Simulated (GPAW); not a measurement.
# MgCr2O4 (Fd-3m): the O K absorption edge, part 2 of 2

What does one-electron theory with a core hole give for the O K edge of MgCr2O4 (Fd-3m)?

GPAW 26.7.0; X-ray absorption from dipole matrix elements to empty bands, plane-wave PAW LDA+U.

So far. Step 2 (Ground state of the crystal): The mesh shows a gap of 3.49 eV, so the hole is first treated in a charged cell, without the excited electron.

## Step 4: Spectrum with FCH, O atom 7

The holes are 5.9 Å apart. In GPAW the data set carries the hole's charge, so charge=0 means a charged cell and charge=-1 a neutral one. The excited electron is left out and a uniform background balances the charge. After the field has converged, empty bands are computed with the density fixed and the dipole matrix elements are summed.

The absorber has 1 Mg at 1.97 Å and 3 Cr at 1.99 Å (distorted tetrahedral, site symmetry 3m).

xas.py reads:

```python
import numpy as np
from ase import Atoms
from ase.parallel import parprint, paropen
from gpaw import GPAW, PW, FermiDirac, Mixer, MixerDif, setup_paths
from gpaw.test import gen
setup_paths.insert(0, '.')
gen('O', name='fch1s', xcname='LDA', corehole=(1, 0, 1), write_xml=True)
from gpaw.mpi import world
world.barrier()

atoms = Atoms('Cr4Mg2O8',
    cell=[[0, 4.1644, 4.1644],
     [4.1644, 0, 4.1644],
     [4.1644, 4.1644, 0]],
    scaled_positions=[[0.125, 0.625, 0.125],
     [0.125, 0.125, 0.625],
     [0.625, 0.125, 0.125],
     [0.125, 0.125, 0.125],
     [0.75, 0.75, 0.75],
     [0.5, 0.5, 0.5],
     [0.886285, 0.886285, 0.341145],
     [0.363715, 0.908855, 0.363715],
     [0.886285, 0.886285, 0.886285],
     [0.908855, 0.363715, 0.363715],
     [0.886285, 0.341145, 0.886285],
     [0.363715, 0.363715, 0.908855],
     [0.341145, 0.886285, 0.886285],
     [0.363715, 0.363715, 0.363715]],
    magmoms=[3.0, -3.0, 3.0, -3.0, 0.0, 0.0, 0.0, 0.0, 0.0, 0.0, 0.0, 0.0, 0.0, 0.0],
    pbc=True)
atoms.calc = calc = GPAW(legacy_gpaw=True, mode=PW(500, force_complex_dtype=True), xc='LDA', setups={'Cr': ':d,3', 6: 'fch1s'},
    kpts={'size': (3, 3, 3), 'gamma': True}, occupations=FermiDirac(0.02),
    charge=0, mixer=MixerDif(0.05, 8, 50), maxiter=150,
    convergence={'density': 0.0001, 'eigenstates': 1e-6}, txt='scf.txt')
energy = atoms.get_potential_energy() + calc.get_reference_energy()
ef = calc.get_fermi_level()
out = dict(energy=energy, fermi=ef, forces=atoms.get_forces().tolist(), magmoms=atoms.get_magnetic_moments().tolist())
parprint(f'all-electron energy {energy:.4f} eV, Fermi level {ef:.4f} eV')
ev = np.array([[calc.get_eigenvalues(k, s) for k in range(len(calc.get_ibz_k_points()))] for s in range(calc.get_number_of_spins())])
out['homo'], out['lumo'], out['counts'] = ev[ev < ef].max(), ev[ev > ef].min(), sorted(set((ev < ef).sum((0, 2)).tolist()))
out['filled'] = (ev[:, 0] < ef).sum(1).tolist()

from ase.units import Ha
from gpaw.xas import dipole_matrix_elements
nb = int(calc.get_number_of_electrons() / 2) + 109
top, nb = nb, nb + 8 + nb // 12
nscf = calc.fixed_density(kpts={'size': (4, 4, 4), 'gamma': True}, nbands=nb,
    convergence={'bands': top, 'eigenstates': 5e-3}, maxiter=60, txt='nscf.txt')
cell = atoms.cell.array
ops = [cell.T @ U.T @ np.linalg.inv(cell.T) for U in nscf.wfs.kd.symmetry.op_scc]
filled = [46, 46]  # bands filled in the ground state, by spin
E = np.arange(-6, 34, 0.1)
fwhm = np.interp(E, [4, 25], [0.9, 3.5])
Y, X, zero, highest = 0, 0, 1e9, 1e9
for spin in range(nscf.get_number_of_spins()):
    wfs = nscf.wfs
    mine = wfs.bd.get_slice()  # this rank's bands
    A = dipole_matrix_elements(wfs.setups[6])
    eps = np.zeros((wfs.kd.nibzkpts, nb))
    d = np.zeros((3, A.shape[1], wfs.kd.nibzkpts, nb), complex)
    for kpt in wfs.kpt_u:
        if kpt.s == spin and 6 in kpt.P_ani:
            eps[kpt.k, mine] = kpt.eps_n * Ha
            d[:, :, kpt.k, mine] = (kpt.weight * wfs.nspins / 2) ** 0.5 * np.inner(A, kpt.P_ani[6])
    world.sum(eps)
    world.sum(d)
    T = np.einsum('amkn,bmkn->abkn', d, d.conj()).real
    T = sum(np.einsum('ai,ijkn,bj->abkn', R, T, R) for R in ops) / len(ops)
    empty = np.ones_like(eps, bool) & (np.arange(nb) >= filled[spin])
    zero, highest = min(zero, eps[empty].min()), min(highest, eps[:, top - 1].min())
    lines = [(eps, T, empty)] if spin == 0 else lines + [(eps, T, empty)]
for eps, T, empty in lines:
    f = np.einsum('aakn->akn', T).reshape(3, -1)
    x = eps.ravel() - zero
    w = np.interp(x, E, fwhm) / 2.35482
    g = np.exp(-0.5 * ((E[:, None] - x) / w) ** 2) / (w * (2 * np.pi) ** 0.5)
    Y = Y + (f * empty.ravel()) @ g.T
    X = X + (f * ~empty.ravel()) @ g.T
out.update(E=E.round(2).tolist(), xas=Y.tolist(), xes=X.tolist(), zero=zero, valid=highest - zero, nk=len(eps), nb=nb)
for i in range(0, len(E), 10):
    parprint(f'{E[i]:7.2f}', *(f'{v:10.3e}' for v in Y[:, i]))
import json
with paropen('out.json', 'w') as f:
    json.dump(out, f)
```

Run with:

```bash
OMP_NUM_THREADS=1 mpirun -n 4 gpaw python xas.py
```

Numbers of over 12 decimals in the logs are rounded to 6 here.

The program printed:

```text
Input parameters:
  convergence: {density: 0.0001,
                eigenstates: 1e-06}
  kpts: {gamma: True,
         size: (3, 3, 3)}
  maxiter: 150
  mixer: {backend: pulay,
          beta: 0.05,
          method: difference,
          nmaxold: 8,
          weight: 50}
  mode: {ecut: 500.0,
         force_complex_dtype: True,
         name: pw}
  occupations: {fixmagmom: False,
                name: fermi-dirac,
                width: 0.02}
  setups: {6: fch1s,
           Cr: :d,3}

Initialize ...

[... PAW data sets ...]

Reference energy: -140633.791302  # eV

Spin-polarized calculation.
Initial magnetic moment: 0.000000

[... convergence settings ...]
Symmetries present (total): 2
  [... symmetry matrices ...]

27 k-points: 3 x 3 x 3 Monkhorst-Pack grid
10 k-points in the irreducible part of the Brillouin zone
       k-points in crystal coordinates                weights
   0:     0.00000000    0.00000000    0.00000000          1/27
   1:     0.00000000    0.00000000    0.33333333          2/27
   2:     0.33333333   -0.33333333    0.00000000          2/27
   3:     0.33333333   -0.33333333    0.33333333          4/27
   4:     0.33333333    0.00000000   -0.33333333          4/27
   5:     0.33333333    0.00000000    0.00000000          4/27
   6:     0.33333333    0.00000000    0.33333333          4/27
   7:     0.33333333    0.33333333   -0.33333333          2/27
   8:     0.33333333    0.33333333    0.00000000          2/27
   9:     0.33333333    0.33333333    0.33333333          2/27

Wave functions: Plane wave expansion
  Cutoff energy: 500.000 eV
  Number of coefficients (min, max): 3655, 3695
  Pulay-stress correction: 0.000000 eV/Ang^3 (de/decut=0.000000)
  Using FFTW library
  Wavefunction extrapolation:
    Improved wavefunction reuse through dual PAW basis

Occupation numbers: Fermi-Dirac:
  width: 0.0200  # eV

Eigensolver
   Davidson(niter=2)

Densities:
  Coarse grid: 32*32*32 grid
  Fine grid: 64*64*64 grid
  Total Charge: 1.000000

Density mixing:
  Method: difference
  Backend: pulay
  Linear mixing parameter: 0.05
  old densities: 8
  Width of damping distribution: 1.1
  Damping of long wavelength oscillations: 50

[... Hamiltonian set-up ...]
Number of atoms: 14
Number of atomic orbitals: 84
Number of bands in calculation: 60
Number of valence electrons: 92
Bands to converge: occupied

... initialized

Initializing position-dependent things.

Density initialized from atomic densities
Creating initial wave functions:
  60 bands from LCAO basis set

                          O
                   O
                       Mg
                     O
              O          O
                  O
                Mg  O
        Cr
             O
            Cr
             Cr
       Cr

Atomic positions and initial magnetic moments

Positions:
   0 Cr     3.123300    1.041100    3.123300    ( 0.0000,  0.0000,  3.0000)
   1 Cr     3.123300    3.123300    1.041100    ( 0.0000,  0.0000, -3.0000)
   2 Cr     1.041100    3.123300    3.123300    ( 0.0000,  0.0000,  3.0000)
   3 Cr     1.041100    1.041100    1.041100    ( 0.0000,  0.0000, -3.0000)
   4 Mg     6.246600    6.246600    6.246600    ( 0.0000,  0.0000,  0.0000)
   5 Mg     4.164400    4.164400    4.164400    ( 0.0000,  0.0000,  0.0000)
   6 O      5.111509    5.111509    7.381691    ( 0.0000,  0.0000,  0.0000)
[...]
11 O      5.299491    5.299491    3.029309    ( 0.0000,  0.0000,  0.0000)
  12 O      7.381691    5.111509    5.111509    ( 0.0000,  0.0000,  0.0000)
  13 O      3.029309    3.029309    3.029309    ( 0.0000,  0.0000,  0.0000)

Unit cell:
           periodic     x           y           z      points  spacing
  1. axis:    yes    0.000000    4.164400    4.164400    32     0.1503
  2. axis:    yes    4.164400    0.000000    4.164400    32     0.1503
[...]
iter:  36  -149.761993c  -6.33c -3.95    -0.0000
iter:  37  -149.761997c  -6.48c -3.97    -0.0000
iter:  38  -149.761989c  -6.34c -3.96    -0.0000
iter:  39  -149.761982c  -5.61  -4.00    -0.0000
iter:  40  -149.761977c  -6.20c -4.09c   -0.0000

Converged after 40 iterations.

Dipole moment: (-4.623036, -4.623036, -4.345969) |e|*Ang

Total magnetic moment: (0.000000, 0.000000, -0.000000)
Local magnetic moments:
   0 Cr ( 0.000000,  0.000000,  2.816088)
   1 Cr ( 0.000000,  0.000000, -2.798341)
   2 Cr ( 0.000000,  0.000000,  2.816088)
   3 Cr ( 0.000000,  0.000000, -2.795266)
   4 Mg ( 0.000000,  0.000000,  0.005220)
   5 Mg ( 0.000000,  0.000000, -0.000275)
   6 O  ( 0.000000,  0.000000, -0.151094)
   7 O  ( 0.000000,  0.000000,  0.004798)
   8 O  ( 0.000000,  0.000000, -0.002059)
   9 O  ( 0.000000,  0.000000,  0.004798)
  10 O  ( 0.000000,  0.000000,  0.004903)
  11 O  ( 0.000000,  0.000000, -0.010243)
  12 O  ( 0.000000,  0.000000,  0.004903)
  13 O  ( 0.000000,  0.000000,  0.000670)

Energy contributions relative to reference atoms: (reference = -140633.791302)

Kinetic:        +13.836588
Potential:      -53.537019
External:        +0.000000
XC:            -110.565080
Entropy (-ST):   -0.000000
Local:           +0.503535
SIC:             +0.000000
--------------------------
Free energy:   -149.761977
Extrapolated:  -149.761977

Spin contamination: 6.664867 electrons
Showing only first 2 kpts
                      Up                     Down
 Kpt  Band  Eigenvalues  Occupancy  Eigenvalues  Occupancy
  0    44      4.27216    1.00000      4.43884    1.00000
  0    45      4.33899    1.00000      4.54015    1.00000
  0    46      8.73606    0.00000      8.76838    0.00000
  0    47      8.74349    0.00000      8.94773    0.00000

  1    44      4.59978    1.00000      4.77964    1.00000
  1    45      4.70517    1.00000      4.80613    1.00000
  1    46      8.70488    0.00000      8.69578    0.00000
  1    47      8.82242    0.00000      8.76556    0.00000

Fermi level: 6.03429

Gap: 3.140 eV
Transition (v -> c):
  (s=1, k=8, n=45, [0.33, 0.33, 0.00]) -> (s=1, k=8, n=46, [0.33, 0.33, 0.00])
No difference between direct/indirect transitions

Forces in eV/Ang:
  0 Cr   -2.40290    0.11443   -0.14322
  1 Cr   -0.02022   -0.02022    0.02160
  2 Cr    0.11443   -2.40290   -0.14322
  3 Cr    0.14051    0.14051    2.29323
  4 Mg    0.74442    0.74442   -0.74773
  5 Mg   -0.05419   -0.05419    0.05515
  6 O     0.62677    0.62677   -0.60691
[...]
11 O     0.50162    0.50162   -0.44131
 12 O     0.22288    0.02641   -0.16331
 13 O    -0.07053   -0.07053    0.05284
Scalar-relativistic atomic LDA calculation for O (Oxygen, Z=8)
Core hole in 1s state (1s occupation: 1.0)
300 radial gridpoints.
|------------------------------------------------|
|------------------------------------------------|
[... the atom generator's iteration count ...]

Energy contributions:
-------------------------
Kinetic:      +54.046737
XC:            -5.876031
Potential:   -102.458324
-------------------------
Total:        -54.287618

state      eigenvalue         ekin         rmax
-----------------------------------------------
1s^1.0 :   -21.731873    30.611423        0.127
2s^2.0 :    -1.594915     4.066245        0.801
2p^4.0 :    -1.067100     3.825706        0.682
-----------------------------------------------
(units: Bohr and Hartree)

Generating PAW setup
Kinetic energy of the core from tauc = 30.636371
Cutoffs:
rc(s)=1.300
rc(p)=1.130
rc(d)=1.170
rc(vbar)=1.300
rc(comp)=1.260
rc(nct)=1.300

Kinetic energy of the core states: 30.611423
Charge: 1.0
Core electrons: 1.0
Valence electrons: 6.0
Pseudo-core charge: 0.000198
Shape function alpha=6.299
Pseudo-electron charge 5.280306
state    eigenvalue         norm
--------------------------------
2s(2) :    -1.594915     1.065643
*s    :    -0.594915
2p(4) :    -1.067100     0.787205
*p    :    -0.067100
*d    :     0.000000
--------------------------------

Diagonalizing with gridspacing h=0.050

state   all-electron     PAW
-------------------------------
2s:      -1.594915    -1.596334
2p:      -1.067100    -1.073375
*d:                   -0.060686
*f:                   -0.013559
-------------------------------
all-electron energy -140783.5533 eV, Fermi level 6.0343 eV
  -6.00  1.379e-60  1.379e-60  5.405e-60
  -5.00  3.786e-44  3.786e-44  1.226e-43
  -4.00  1.119e-30  1.119e-30  2.999e-30
  -3.00  3.710e-20  3.710e-20  8.310e-20
  -2.00  1.678e-12  1.678e-12  3.236e-12
  -1.00  1.811e-07  1.811e-07  3.086e-07
  -0.00  7.325e-05  7.325e-05  9.840e-05
[...]
31.00  1.219e-04  1.219e-04  1.216e-04
  32.00  1.281e-04  1.281e-04  1.275e-04
  33.00  1.297e-04  1.297e-04  1.292e-04
```

It took 2.5 min on 4 MPI ranks of Intel Xeon Platinum 8488C (Sapphire Rapids), shared host; peak memory 0.66 GiB.

The O K spectrum, O atom 7, full core hole (charged cell) (energy from the lowest empty level; intensity scaled to a mean of 1 over the first 20 eV):

```
E (eV)  intensity
  -2.0       0.00
  -1.0       0.00
   0.0       0.62
   1.0       1.33
   2.0       1.11
   3.0       1.01
   4.0       0.65
   5.0       1.44
   6.0       0.74
   7.0       0.59
   8.0       1.23
   9.0       1.72
  10.0       2.06
  11.0       1.31
  12.0       0.91
  13.0       0.70
  14.0       0.60
  15.0       0.69
  16.0       0.82
  17.0       0.88
  18.0       0.78
  19.0       0.62
  20.0       0.56
  21.0       0.59
  22.0       0.64
  23.0       0.67
  24.0       0.66
  25.0       0.64
  26.0       0.63
  27.0       0.65
  28.0       0.71
  29.0       0.78
  30.0       0.85
```

Main maxima below 24 eV (height): 0.6 eV (1.62), 2.6 eV (1.30), 5.2 eV (1.50), 9.7 eV (2.12) and 16.9 eV (0.88). A K edge sees empty p states; the first features are O p mixed into the empty d states of the Cr neighbours, and the broad ones above probably into the cations' higher empty bands.

The hole costs E(hole) − E(ground) = 518.26 eV, and the lowest empty level of the hole cell on the spectrum's mesh lies at 8.03 eV, which puts the zero at 526.29 eV. The functional and the charged cell's background leave an error in such absolute values: in the free atom LDA prices this hole 4.1 eV below PBE (computed apart), and PBE is itself good to a few eV.

## Step 5: Spectrum with XCH, O atom 7

The holes are 5.9 Å apart. In GPAW the data set carries the hole's charge, so charge=0 means a charged cell and charge=-1 a neutral one. The excited electron is kept in the cell, where it fills the lowest empty states and screens the hole. After the field has converged, empty bands are computed with the density fixed and the dipole matrix elements are summed.

Changed against the first core-hole run: core hole to XCH, with the smearing that suits a partly filled band.

xas.py, as its differences from that of step 4:

```diff
@@ -31,4 +31,4 @@
 atoms.calc = calc = GPAW(legacy_gpaw=True, mode=PW(500, force_complex_dtype=True), xc='LDA', setups={'Cr': ':d,3', 6: 'fch1s'},
-    kpts={'size': (3, 3, 3), 'gamma': True}, occupations=FermiDirac(0.02),
-    charge=0, mixer=MixerDif(0.05, 8, 50), maxiter=150,
+    kpts={'size': (3, 3, 3), 'gamma': True}, occupations=FermiDirac(0.04),
+    charge=-1, mixer=MixerDif(0.05, 8, 50), maxiter=150,
     convergence={'density': 0.0001, 'eigenstates': 1e-6}, txt='scf.txt')
```

The program printed:

```text
Input parameters:
  charge: -1
  convergence: {density: 0.0001,
                eigenstates: 1e-06}
  kpts: {gamma: True,
         size: (3, 3, 3)}
  maxiter: 150
  mixer: {backend: pulay,
          beta: 0.05,
          method: difference,
          nmaxold: 8,
          weight: 50}
  mode: {ecut: 500.0,
         force_complex_dtype: True,
         name: pw}
  occupations: {fixmagmom: False,
                name: fermi-dirac,
                width: 0.04}
  setups: {6: fch1s,
           Cr: :d,3}

Initialize ...

[... PAW data sets ...]

Reference energy: -140633.791302  # eV

[...]
iter: 148  -141.356557c  -3.58  -2.82    -0.7148
iter: 149  -141.344778c  -4.20  -3.70    -0.8874
iter: 150  -141.345013c  -4.84  -2.79    -0.9108

Did not converge!

Here are some tips:

1) Make sure the geometry and spin-state is physically sound.
2) Use less aggressive density mixing.
3) Solve the eigenvalue problem more accurately at each scf-step.
4) Use a smoother distribution function for the occupation numbers.
5) Try adding more empty states.
6) Use enough k-points.
7) Don't let your structure optimization algorithm take too large steps.
8) Solve the Poisson equation more accurately.
9) Better initial guess for the wave functions.

See details here:

Errorcode: 42
```

The job ended after 3.6 min (4 MPI ranks; peak memory 0.24 GiB).

No converged result was reached; the numbers in the log don't describe the system.

The iterations didn't settle within their limit, so this step gives no result.

## Step 6: Results

```
absorber and edge                                    : O K, atom 7 of the ground-state input (counted from 1)
surroundings                                         : 1 Mg at 1.97 Å and 3 Cr at 1.99 Å (distorted tetrahedral, site symmetry 3m)
highest intensity below 16 eV                        : 9.7 eV above the zero, height 2.12
photon energy of the zero (spin-polarised hole, raw) : 526.3 eV (LDA puts this hole about 4 eV below PBE, itself good to a few eV)
```

In words: The O K edge of atom 7, with 1 Mg at 1.97 Å and 3 Cr at 1.99 Å (distorted tetrahedral, site symmetry 3m), has its highest intensity of the first 16 eV at 9.7 eV above the zero, near 536 eV in photon energy (LDA puts this hole about 4 eV below PBE, itself good to a few eV), 2.1 times the mean level of the first 20 eV (Gaussian full width 0.9 eV up to 4 eV, rising linearly to 3.5 eV at 25 eV). The hole lies in one spin channel, while the script sums the empty states of both and takes the lower zero; where the two channels are split, this blurs and shifts the curve. The spins start antiferromagnetically in a simple order, which needn't be the measured one; gap and edge can depend on it. The holes are only 5.9 Å apart, so the shape is probably not converged with cell size; no larger cell was run here. The mesh is coarse (0.33 Å⁻¹ between points), so small maxima may be mesh ripples. Lifetime broadening is put in by hand, and intensities beyond about 20 eV depend on it and on the partial waves; weight that the partial waves miss at high energy is lost. The structure is a published determination, not relaxed.

[Banner, clock and machine lines of the logs are left out without a mark of their own.]

[Logs are printed without paths, hosts, clocks, repeated set-up lines and the standing remarks that a program may print on its own settings, such as how far it seeks lower states.]

[Hosts, paths, dates, database ids (printed as entryN), source tags and the programs' standing remarks are cut or masked in the printed files.]

[Lists of maxima count a maximum above −3 eV only where it reaches 4 % of the highest in the window and stands out from its surroundings by 2 % of it (1.5 % where it reaches 55 %); shoulders and weaker maxima are passed over, and of the rest the first, up to two pre-edge ones and the few strongest are named.]
